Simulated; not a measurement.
## Ge_O in ZnO (P6_3mc), charge −2

Aim: the structure, spin and electronic states of Ge_O in ZnO (P6_3mc) with charge −2. The model is a cell of 72 host atoms with 1 O taken out and 1 Ge put in.

Main program and level: unnamed code; plane-wave PAW DFT, r2SCAN and PBEsol; relaxation and single points of a defect supercell at fixed charge in a uniform background.

## (1) The structure

The cell holds 72 atoms: 36 Zn, 35 O and 1 Ge. Its edges and angles: a = 9.705 Å, b = 9.705 Å, c = 10.424 Å, α = 90.0°, β = 90.0°, γ = 120.0°. It derives from ZnO (space group P6_3mc). Nearest the centre at fractional (0.556, 0.444, 0.440): Ge35 at 0.00 Å, Zn30 at 1.97 Å, Zn62 at 1.97 Å, Zn38 at 1.97 Å, Zn33 at 1.98 Å, O32 at 3.21 Å, O64 at 3.21 Å, O28 at 3.21 Å. The cell carries charge −2.

The host's dielectric constants go in as inputs: (5.30, 5.30, 5.34) for the electrons alone, (10.07, 10.07, 10.93) with the ions, from a response run on this crystal (DFPT, PBEsol) at that run's own cell.

The cell's shortest repeat is 9.7 Å.

## (2) Relaxation, r2SCAN

Each atom starts 0.05 Å or so off its site in a random direction: a symmetric start keeps its symmetry, and would miss off-centre moves and Jahn–Teller distortions. Forces are taken at one point at (¼, ¼, ¼). The cell holds 2 electrons more than the neutral one, with a uniform background that keeps it neutral on the whole.

File qm2.relax/input.yaml:

```yaml
crystal:
  lattice:
    - [9.70468648, 0.0, 0.0]
    - [-4.85234324, 8.40450503, 0.0]
    - [0.0, 0.0, 10.424417]
  atoms:
    - { symbol: Zn, position: [0.22222222, 0.11111111, 0.25020876] }
    - { symbol: Zn, position: [0.11111111, 0.22222222, 0.00020876] }
    - { symbol: O, position: [0.22222222, 0.11111111, 0.43994624] }
    - { symbol: O, position: [0.11111111, 0.22222222, 0.18994624] }
    - { symbol: Zn, position: [0.22222222, 0.11111111, 0.75020876] }
    - { symbol: Zn, position: [0.11111111, 0.22222222, 0.50020876] }
    - { symbol: O, position: [0.22222222, 0.11111111, 0.93994624] }
    - { symbol: O, position: [0.11111111, 0.22222222, 0.68994624] }
    - { symbol: Zn, position: [0.22222222, 0.44444444, 0.25020876] }
    - { symbol: Zn, position: [0.11111111, 0.55555556, 0.00020876] }
    - { symbol: O, position: [0.22222222, 0.44444444, 0.43994624] }
    - { symbol: O, position: [0.11111111, 0.55555556, 0.18994624] }
    - { symbol: Zn, position: [0.22222222, 0.44444444, 0.75020876] }
    - { symbol: Zn, position: [0.11111111, 0.55555556, 0.50020876] }
    - { symbol: O, position: [0.22222222, 0.44444444, 0.93994624] }
    - { symbol: O, position: [0.11111111, 0.55555556, 0.68994624] }
    - { symbol: Zn, position: [0.22222222, 0.77777778, 0.25020876] }
    - { symbol: Zn, position: [0.11111111, 0.88888889, 0.00020876] }
    - { symbol: O, position: [0.22222222, 0.77777778, 0.43994624] }
    - { symbol: O, position: [0.11111111, 0.88888889, 0.18994624] }
    - { symbol: Zn, position: [0.22222222, 0.77777778, 0.75020876] }
    - { symbol: Zn, position: [0.11111111, 0.88888889, 0.50020876] }
    - { symbol: O, position: [0.22222222, 0.77777778, 0.93994624] }
    - { symbol: O, position: [0.11111111, 0.88888889, 0.68994624] }
    - { symbol: Zn, position: [0.55555556, 0.11111111, 0.25020876] }
    - { symbol: Zn, position: [0.44444444, 0.22222222, 0.00020876] }
    - { symbol: O, position: [0.55555556, 0.11111111, 0.43994624] }
    - { symbol: O, position: [0.44444444, 0.22222222, 0.18994624] }
    - { symbol: Zn, position: [0.55555556, 0.11111111, 0.75020876] }
    - { symbol: Zn, position: [0.44444444, 0.22222222, 0.50020876] }
    - { symbol: O, position: [0.55555556, 0.11111111, 0.93994624] }
    - { symbol: O, position: [0.44444444, 0.22222222, 0.68994624] }
    - { symbol: Zn, position: [0.55555556, 0.44444444, 0.25020876] }
    - { symbol: Zn, position: [0.44444444, 0.55555556, 0.00020876] }
    - { symbol: Ge, position: [0.55555556, 0.44444444, 0.43994624] }
    - { symbol: O, position: [0.44444444, 0.55555556, 0.18994624] }
    - { symbol: Zn, position: [0.55555556, 0.44444444, 0.75020876] }
    - { symbol: Zn, position: [0.44444444, 0.55555556, 0.50020876] }
    - { symbol: O, position: [0.55555556, 0.44444444, 0.93994624] }
    - { symbol: O, position: [0.44444444, 0.55555556, 0.68994624] }
    - { symbol: Zn, position: [0.55555556, 0.77777778, 0.25020876] }
    - { symbol: Zn, position: [0.44444444, 0.88888889, 0.00020876] }
    - { symbol: O, position: [0.55555556, 0.77777778, 0.43994624] }
    - { symbol: O, position: [0.44444444, 0.88888889, 0.18994624] }
    - { symbol: Zn, position: [0.55555556, 0.77777778, 0.75020876] }
    - { symbol: Zn, position: [0.44444444, 0.88888889, 0.50020876] }
    - { symbol: O, position: [0.55555556, 0.77777778, 0.93994624] }
    - { symbol: O, position: [0.44444444, 0.88888889, 0.68994624] }
    - { symbol: Zn, position: [0.88888889, 0.11111111, 0.25020876] }
    - { symbol: Zn, position: [0.77777778, 0.22222222, 0.00020876] }
    - { symbol: O, position: [0.88888889, 0.11111111, 0.43994624] }
    - { symbol: O, position: [0.77777778, 0.22222222, 0.18994624] }
    - { symbol: Zn, position: [0.88888889, 0.11111111, 0.75020876] }
    - { symbol: Zn, position: [0.77777778, 0.22222222, 0.50020876] }
    - { symbol: O, position: [0.88888889, 0.11111111, 0.93994624] }
    - { symbol: O, position: [0.77777778, 0.22222222, 0.68994624] }
    - { symbol: Zn, position: [0.88888889, 0.44444444, 0.25020876] }
    - { symbol: Zn, position: [0.77777778, 0.55555556, 0.00020876] }
    - { symbol: O, position: [0.88888889, 0.44444444, 0.43994624] }
    - { symbol: O, position: [0.77777778, 0.55555556, 0.18994624] }
    - { symbol: Zn, position: [0.88888889, 0.44444444, 0.75020876] }
    - { symbol: Zn, position: [0.77777778, 0.55555556, 0.50020876] }
    - { symbol: O, position: [0.88888889, 0.44444444, 0.93994624] }
    - { symbol: O, position: [0.77777778, 0.55555556, 0.68994624] }
    - { symbol: Zn, position: [0.88888889, 0.77777778, 0.25020876] }
    - { symbol: Zn, position: [0.77777778, 0.88888889, 0.00020876] }
    - { symbol: O, position: [0.88888889, 0.77777778, 0.43994624] }
    - { symbol: O, position: [0.77777778, 0.88888889, 0.18994624] }
    - { symbol: Zn, position: [0.88888889, 0.77777778, 0.75020876] }
    - { symbol: Zn, position: [0.77777778, 0.88888889, 0.50020876] }
    - { symbol: O, position: [0.88888889, 0.77777778, 0.93994624] }
    - { symbol: O, position: [0.77777778, 0.88888889, 0.68994624] }
  host:
    repeats: [3, 3, 2]
    atoms:
      - { symbol: Zn, position: [0.66666667, 0.33333333, 0.50041752] }
      - { symbol: Zn, position: [0.33333333, 0.66666667, 0.00041752] }
      - { symbol: O, position: [0.66666667, 0.33333333, 0.87989248] }
      - { symbol: O, position: [0.33333333, 0.66666667, 0.37989248] }
total_charge: -2
basis:
  ecutwfc: 500
  xc_grid: 2
hamiltonian:
  xc: r2scan
  pseudopotentials: { kind: paw, paw: { folder: soft_1 } }
kpoints:
  mp_grid: { grid: [1, 1, 1], shift: [0.25, 0.25, 0.25] }
scf:
  occupations: { method: fixed }
  max_iter: 100
output:
  forces: true
  charged_corrections:
    epsilon: [5.3, 5.3, 5.34]
    static_epsilon: [10.07, 10.07, 10.93]
    defect_position: [0.555556, 0.444444, 0.439946]
relax:
  f_tol: 0.02
  max_steps: 80
  random_displacement: { amplitude: 0.05, seed: 5744 }
checkpoint:
  write: "../qm2.relax.run"
  compress: false
  write_wavefunctions: true
  write_every: 100000
```

Started as:

```
> dft run input.yaml --threads 4 --pin off --max-ram 15073MiB --backend cpu --events-out ev --progress --plain --runs-dir out
```

Numbers of over 12 decimals in the logs are rounded to 6 here.

The log of the run:

```text
[... repeated set-up lines and file paths are left out, and long positions are rounded to six places ...]
Engine: dft, aarch64-unknown-linux-gnu
Pseudopotentials: kind: paw
Pseudopotential: Zn, paw, valence charge 12, recommended cutoff 500 eV (meta_gga), soft_1/Zn.paw
Pseudopotential: O, paw, valence charge 6, recommended cutoff 500 eV (meta_gga), soft_1/O.paw
Pseudopotential: Ge, paw, valence charge 14, recommended cutoff 500 eV (meta_gga), soft_1/Ge.paw
Functional definition: r2SCAN
  parameter k0 = 0.174
  parameter k1 = 0.065
  parameter a1 = 4.9479
  exchange = r2scan_x(k0 = k0, k1 = k1, a1 = a1)
  correlation = r2scan_c
Crystal: 72 atoms, lattice volume = 850.248 Å³
Basis set: ecut = 500 eV, 21561 PW (Γ), exchange–correlation on 144×144×160 points (8 copies of the dense FFT grid, shifted against one another)
Bands: 401, of which v1, the nominal top of the filled ones, is band 329 counted from 1 (328 counted from 0)
Symmetry: 1 space group operations
k-points: 1
Non-local potential: Zn, projectors of the file, l = 0: 2, l = 1: 2, l = 2: 3, l = 3: 1
Non-local potential: O, projectors of the file, l = 0: 2, l = 1: 2, l = 2: 1
Non-local potential: Ge, projectors of the file, l = 0: 2, l = 1: 2, l = 2: 3, l = 3: 1
PAW form: soft (Blöchl's): semilocal exchange-correlation on the pseudo side does not see the compensation charge
PAW frozen core: Zn, regenerated for the run's functional (the file was generated under x = pbe(κ = 0.804, μ = 0.219515), c = pbe(β = 0.066725))
PAW frozen core: O, regenerated for the run's functional (the file was generated under x = pbe(κ = 0.804, μ = 0.219515), c = pbe(β = 0.066725))
PAW frozen core: Ge, regenerated for the run's functional (the file was generated under x = pbe(κ = 0.804, μ = 0.219515), c = pbe(β = 0.066725))
PAW one-centre angular grid: Zn, 590 points (default); XC on 160 Gauss nodes
PAW one-centre angular grid: O, 302 points (default); XC on 160 Gauss nodes
PAW one-centre angular grid: Ge, 590 points (default); XC on 160 Gauss nodes
Initial density: superposition of atomic densities (chi_scale 0.1, normalization cell, long waves kept (reshape's long-wave potential 0.66 eV rms))
Initial wavefunctions: pseudopotential atomic-orbital guess
Functional: x = r2scan, c = r2scan; τ floored in thin density (d = 2e-4 eV/Å³)
SCF iter   1: F=—  HF=-143946.466365 eV  |F-HF|=—  |Δ(HF+E_count)|=         —  Δρ=1.11e-1  dr2=8.84e1  dr2_τ=1.45e0  ethr=3.10e-3  ⟨swp⟩=6.0  Hψ=1676  notcnv=0  defer=70
preconditioner: auto → Resta (q_TF=auto, 2.614 Å⁻¹)  ε∞=5.8  [insulator: Δε(μ)=2.927 eV  Ē_g=14.964 eV  n_scr=242 (ndim 8)  ℏωp=32.7 eV  f_vac=0.000  ε∞_Penn≈5.8]
SCF iter   2: F=—  HF=-143928.420515 eV  |F-HF|=—  |Δ(HF+E_count)|=    1.80e1  Δρ=3.10e-2  dr2=1.95e1  dr2_τ=3.12e-1  ethr=3.10e-3  ⟨swp⟩=3.0  Hψ=780  notcnv=0  defer=69
SCF iter   3: F=—  HF=-143925.344173 eV  |F-HF|=—  |Δ(HF+E_count)|=    3.08e0  Δρ=2.16e-2  dr2=5.89e0  dr2_τ=9.29e-2  ethr=2.96e-3  ⟨swp⟩=2.0  Hψ=729  notcnv=0  defer=69
SCF iter   4: F=—  HF=-143924.549865 eV  |F-HF|=—  |Δ(HF+E_count)|=   7.94e-1  Δρ=1.04e-2  dr2=6.81e-1  dr2_τ=1.27e-2  ethr=8.95e-4  ⟨swp⟩=3.0  Hψ=731  notcnv=0  defer=70
SCF iter   5: F=—  HF=-143924.715292 eV  |F-HF|=—  |Δ(HF+E_count)|=   1.65e-1  Δρ=4.67e-3  dr2=5.37e-1  dr2_τ=5.74e-3  ethr=1.04e-4  ⟨swp⟩=2.0  Hψ=730  notcnv=0  defer=70
SCF iter   6: F=—  HF=-143924.672247 eV  |F-HF|=—  |Δ(HF+E_count)|=   4.30e-2  Δρ=2.60e-3  dr2=2.31e-1  dr2_τ=1.01e-3  ethr=8.16e-5  ⟨swp⟩=2.0  Hψ=520  notcnv=0  defer=70
SCF iter   7: F=—  HF=-143924.636768 eV  |F-HF|=—  |Δ(HF+E_count)|=   3.55e-2  Δρ=1.81e-3  dr2=8.55e-2  dr2_τ=1.48e-4  ethr=3.50e-5  ⟨swp⟩=2.0  Hψ=665  notcnv=0  defer=70
SCF iter   8: F=—  HF=-143924.624082 eV  |F-HF|=—  |Δ(HF+E_count)|=   1.27e-2  Δρ=4.37e-4  dr2=1.18e-3  dr2_τ=1.02e-4  ethr=1.30e-5  ⟨swp⟩=2.0  Hψ=730  notcnv=0  defer=70
SCF iter   9: F=—  HF=-143924.624916 eV  |F-HF|=—  |Δ(HF+E_count)|=   8.34e-4  Δρ=1.93e-4  dr2=4.95e-4  dr2_τ=1.46e-5  ethr=1.80e-7  ⟨swp⟩=2.0  Hψ=663  notcnv=0  defer=70
SCF iter  10: F=—  HF=-143924.624909 eV  |F-HF|=—  |Δ(HF+E_count)|=   6.69e-6  Δρ=7.67e-5  dr2=7.22e-5  dr2_τ=1.55e-6  ethr=7.53e-8  ⟨swp⟩=2.0  Hψ=663  notcnv=0  defer=70
SCF iter  11: F=-143924.624895 eV  HF=-143924.624895 eV  |F-HF|=5.31e-8  |Δ(HF+E_count)|=   1.43e-5  Δρ=2.53e-5  dr2=3.73e-6  dr2_τ=2.67e-7  ethr=1.52e-9  ⟨swp⟩=3.0  Hψ=1686  notcnv=0
SCF 1 converged in 11 iterations: F = -143924.624895 eV  dr2 = 3.73e-6
  greatest PAW one-centre occupation: 0.999 electrons in one spin orbital (limit 2), on the Ge atom at site 34 (counted from 0), in its partial waves of l = 2
relax step   1: F+E_penalty+E_count = -143924.62489493 eV  Δ(F+E_penalty+E_count) = +0.000e0 eV  max|allowed force component| = 8.260e0 eV/Å  Δτ_max = 0.0000 Å  (11 SCF iters, dr2 threshold 1.00e-5 eV, accepted)
[... the SCF cycles and remarks between the steps are left out from here to the last step ...]
relax step   2: F+E_penalty+E_count = -143928.43173674 eV  Δ(F+E_penalty+E_count) = -3.807e0 eV  max|allowed force component| = 1.757e0 eV/Å  Δτ_max = 0.1944 Å  (8 SCF iters, dr2 threshold 1.00e-4 eV, accepted)
relax step   3: F+E_penalty+E_count = -143929.42944511 eV  Δ(F+E_penalty+E_count) = -9.977e-1 eV  max|allowed force component| = 5.635e-1 eV/Å  Δτ_max = 0.2000 Å  (7 SCF iters, dr2 threshold 1.00e-4 eV, accepted)
relax step   4: F+E_penalty+E_count = -143929.68690591 eV  Δ(F+E_penalty+E_count) = -2.575e-1 eV  max|allowed force component| = 3.184e-1 eV/Å  Δτ_max = 0.1214 Å  (7 SCF iters, dr2 threshold 1.98e-5 eV, accepted)
relax step   5: F+E_penalty+E_count = -143929.71250811 eV  Δ(F+E_penalty+E_count) = -2.560e-2 eV  max|allowed force component| = 1.019e-1 eV/Å  Δτ_max = 0.0341 Å  (7 SCF iters, dr2 threshold 1.04e-5 eV, accepted)
relax step   6: F+E_penalty+E_count = -143929.71715956 eV  Δ(F+E_penalty+E_count) = -4.651e-3 eV  max|allowed force component| = 2.785e-2 eV/Å  Δτ_max = 0.0092 Å  (6 SCF iters, dr2 threshold 1.06e-6 eV, accepted)
SCF iter   1: F=—  HF=-143929.716290 eV  |F-HF|=—  |Δ(HF+E_count)|=         —  Δρ=3.06e-4  dr2=4.84e-4  dr2_τ=1.81e-3  ethr=4.93e-7  ⟨swp⟩=5.0  Hψ=1203  notcnv=0  defer=70
SCF iter   2: F=—  HF=-143929.716850 eV  |F-HF|=—  |Δ(HF+E_count)|=   5.60e-4  Δρ=1.59e-4  dr2=1.14e-4  dr2_τ=2.60e-6  ethr=7.35e-8  ⟨swp⟩=2.0  Hψ=761  notcnv=0  defer=70
SCF iter   3: F=—  HF=-143929.716852 eV  |F-HF|=—  |Δ(HF+E_count)|=   1.96e-6  Δρ=4.16e-5  dr2=1.05e-5  dr2_τ=6.94e-7  ethr=1.74e-8  ⟨swp⟩=2.0  Hψ=664  notcnv=0  defer=67
SCF iter   4: F=—  HF=-143929.717542 eV  |F-HF|=—  |Δ(HF+E_count)|=   6.90e-4  Δρ=2.10e-5  dr2=2.01e-6  dr2_τ=9.53e-8  ethr=1.59e-9  ⟨swp⟩=2.0  Hψ=664  notcnv=0  defer=66
SCF iter   5: F=—  HF=-143929.717542 eV  |F-HF|=—  |Δ(HF+E_count)|=   3.10e-7  Δρ=5.82e-6  dr2=2.68e-7  dr2_τ=9.44e-9  ethr=3.05e-10  ⟨swp⟩=2.0  Hψ=624  notcnv=0  defer=66
SCF iter   6: F=-143929.717542 eV  HF=-143929.717542 eV  |F-HF|=7.13e-8  |Δ(HF+E_count)|=   6.50e-8  Δρ=3.63e-6  dr2=9.34e-8  dr2_τ=8.58e-9  ethr=1.52e-11  ⟨swp⟩=4.0  Hψ=1352  notcnv=0
SCF 7 converged in 6 iterations: F = -143929.717542 eV  dr2 = 9.34e-8
relax step   7: F+E_penalty+E_count = -143929.71754184 eV  Δ(F+E_penalty+E_count) = -3.823e-4 eV  max|allowed force component| = 1.642e-2 eV/Å  Δτ_max = 0.0057 Å  (6 SCF iters, accepted)
NSCF: frozen V_eff on 1 k-points
the band table was solved once a step of the walk had ended and its energy, with any forces and stress, was formed, with the checks that follow a solve (1547 applications of the Hamiltonian). They found nothing against the state; [...]
iter 1 solved again at ethr=1.42e-11 eV; its pass at ethr=3.10e-3 eV (dr2=9.31e-8 eV) is discarded
SCF iter   1: F=—  HF=-143929.717542 eV  |F-HF|=—  |Δ(HF+E_count)|=         —  Δρ=3.63e-6  dr2=9.33e-8  dr2_τ=8.57e-9  ethr=1.42e-11  ⟨swp⟩=1.0  Hψ=1116  notcnv=0
SCF iter   2: F=-143929.717542 eV  HF=-143929.717542 eV  |F-HF|=2.33e-9  |Δ(HF+E_count)|=   1.67e-8  Δρ=1.20e-6  dr2=1.60e-8  dr2_τ=1.44e-9  ethr=1.42e-11  ⟨swp⟩=4.0  Hψ=1350  notcnv=0
SCF 8 converged in 2 iterations: F = -143929.717542 eV  dr2 = 1.60e-8
NSCF: frozen V_eff on 1 k-points
the band table was solved once a step of the walk had ended and its energy, with any forces and stress, was formed, with the checks that follow a solve (1129 applications of the Hamiltonian). They found nothing against the state; [...]
SCF converged after 2 iterations
Free energy (F): -143929.717542 eV
Harris-Foulkes:  -143929.717542 eV  (|F-HF|=2.33e-9)
Internal energy: -143929.717542 eV  (E = F + TS)
E sigma→0 (E₀):  -143929.717542 eV
Fermi energy:    8.893280 eV
--- Per-component energies (eV) ---
  E_band       = 849.502919
  E_kinetic    = 11313.732260
  E_local      = -81382.456754  (includes V_loc(G=0)·N_el)
  E_nonlocal   = 31983.225442
  E_hartree    = 30914.731898
  E_xc         = -5067.537775
  E_vxc        = -5491.643733  (∫ρ·V_xc dr)
  E_paw        = -76868.725428  (= ΣΔE_a)
  E_vpaw       = -17725.251118  (= ΣTr[D̂ρ^β])
  E_aug_tail   = 0.011196  (compensation charges beyond the density's cutoff)
  E_vtau       = 322.423430  (kinetic-family band-sum trace: ∫τ·v_τ [+ j·A + Jᵃ·Aᵃ] dr)
  E_ewald      = -54813.920474
  E_core_change = -8.777907  (= ΣΔE_core)
  E_smearing   = -0.000000  (= −TS)
  E_closure    = 0.000000  (closes the sum)
  E_deformation_potential = -28.777842  (in the stress; not in F)
  Σ components = -143929.717542   (vs F -143929.717542, Δ=0.00e0)
--- Forces (eV/Å), atoms counted from 1 ---
  atom   1  Zn    -0.00154357    -0.00264537    -0.00329749
  atom   2  Zn    -0.00029510     0.00042447    -0.00244723
  [... 25 atoms left out ...]
  atom  28  O      0.00065718     0.00258333     0.00318001
  [... 1 atom left out ...]
  atom  30  Zn     0.00223074    -0.00326664    -0.00217960
  [... 1 atom left out ...]
  atom  32  O     -0.00022040    -0.00568006     0.00159597
  atom  33  Zn     0.00078890    -0.00014820     0.00305040
  [... 1 atom left out ...]
  atom  35  Ge    -0.00307973     0.00278506     0.00584240
  [... 2 atoms left out ...]
  atom  38  Zn    -0.00288576    -0.00064697    -0.00164583
  [... 1 atom left out ...]
  atom  40  O     -0.00560829     0.00297078     0.00271662
  [... 19 atoms left out ...]
  atom  60  O     -0.00091451    -0.00252786     0.00219913
  [... 1 atom left out ...]
  atom  62  Zn     0.00553655    -0.00269380    -0.00300298
  [... 1 atom left out ...]
  atom  64  O      0.00524940     0.00358460     0.00312932
  [... 8 atoms left out ...]
  max |Σ_I F_I| component: 2.52e-3 eV/Å
--- Charged-cell corrections in eV (Makov–Payne, q = -2.000 e, ε = [10.070, 10.070, 10.930]) ---
  F (periodic)     = -143929.717542  (uncorrected; the corrections below are reported, never added to it)
  E_corr1          = +0.837245  (monopole, q²α_M/2ε̄L, of the cell on which ε is isotropic)
  F Makov-Payne    = -143928.880297  (F + E_corr1; no measured alignment; for a localised charge, not one spread in a band: unchecked)
  no potential alignment in this run, which stands beside a crystal: run the host's input off dft write-host-input, and read the two finished runs by dft place-levels (neither reads a slab, a wire or a sheet, whose cell leaves a vacuum)
--- Band table (eV) ---
  k-point 0: bands = ["-14.2406", "-14.2359", "-14.2128", "-14.1987", [... 393 left out ...] "17.7674", "17.8847", "17.9327", "17.9828"]
--- Relaxed structure (7 steps of the walk, 7 accepted, 0 SCFs on fresh bases) ---
  F+E_penalty+E_count = -143929.71754184 eV   max|allowed force component| = 1.642e-2 eV/Å
  atoms:
    - { symbol: Zn, position: [0.232027, 0.116592, 0.252747] }
    - { symbol: Zn, position: [0.109823, 0.222001, 0.006315] }
    [... 25 atoms left out ...]
    - { symbol: O, position: [0.440373, 0.212119, 0.167695] }
    [... 1 atom left out ...]
    - { symbol: Zn, position: [0.434313, 0.198220, 0.514096] }
    [... 1 atom left out ...]
    - { symbol: O, position: [0.437953, 0.207987, 0.706794] }
    - { symbol: Zn, position: [0.557647, 0.445512, 0.213394] }
    [... 1 atom left out ...]
    - { symbol: Ge, position: [0.552370, 0.445643, 0.430790] }
    [... 2 atoms left out ...]
    - { symbol: Zn, position: [0.429452, 0.569868, 0.512661] }
    [... 1 atom left out ...]
    - { symbol: O, position: [0.436902, 0.562815, 0.706110] }
    [... 19 atoms left out ...]
    - { symbol: O, position: [0.790095, 0.561519, 0.166803] }
    [... 1 atom left out ...]
    - { symbol: Zn, position: [0.801377, 0.565165, 0.512018] }
    [... 1 atom left out ...]
    - { symbol: O, position: [0.790650, 0.561325, 0.704919] }
    [... 8 atoms left out ...]
```

It took 3.8 min on 4 threads of Arm Neoverse V2, shared host; peak memory 2.9 GiB; 15 min of CPU time.

Step by step:

```tsv
step	energy less that of the first step (eV)	largest force component (eV/Å)
1	0.0000	8.2600
2	-3.8068	1.7573
3	-4.8046	0.5635
4	-5.0620	0.3184
5	-5.0876	0.1019
6	-5.0923	0.0279
7	-5.0926	0.0164
```

The atoms that moved most (Å, from the sites as typed, ahead of the random displacement):

```tsv
atom	dx	dy	dz	length
Zn33	0.016	0.008	-0.384	0.384
Zn37	-0.009	-0.001	-0.282	0.282
Zn38	-0.214	0.119	0.130	0.278
O60	0.091	0.049	-0.241	0.262
O36	-0.078	0.047	-0.236	0.253
Zn30	0.019	-0.203	0.145	0.250
O28	0.010	-0.086	-0.232	0.247
Zn62	0.183	0.080	0.123	0.235
```

The largest force component ends at 0.0164 eV/Å, within the tolerance of 0.02 eV/Å. The energy fell by 5.09 eV, counted from the randomly displaced start.

Neighbours of Ge35 at the end:

```tsv
atom	distance (Å)
Zn38	2.246
Zn30	2.254
Zn62	2.258
Zn33	2.267
Zn37	3.048
O3	3.310
O11	3.324
O67	3.325
O43	3.329
O36	3.353
O27	3.361
O59	3.370
O28	3.373
```

(Part 1 of 2 ends here.)

[Logs are printed without paths, hosts, clocks, repeated set-up lines and the standing remarks that a program may print on its own settings, such as how far it seeks lower states.]

[Hosts, paths, dates, database ids (printed as entryN), source tags and the programs' standing remarks are cut or masked in the printed files.]

[A defect's name tells the site on which it was built; relaxed atoms can leave that site.]

[For some hosts the program warned that the k-mesh of the response run may be too coarse for force constants and the static dielectric constant; such warnings are not shown here.]
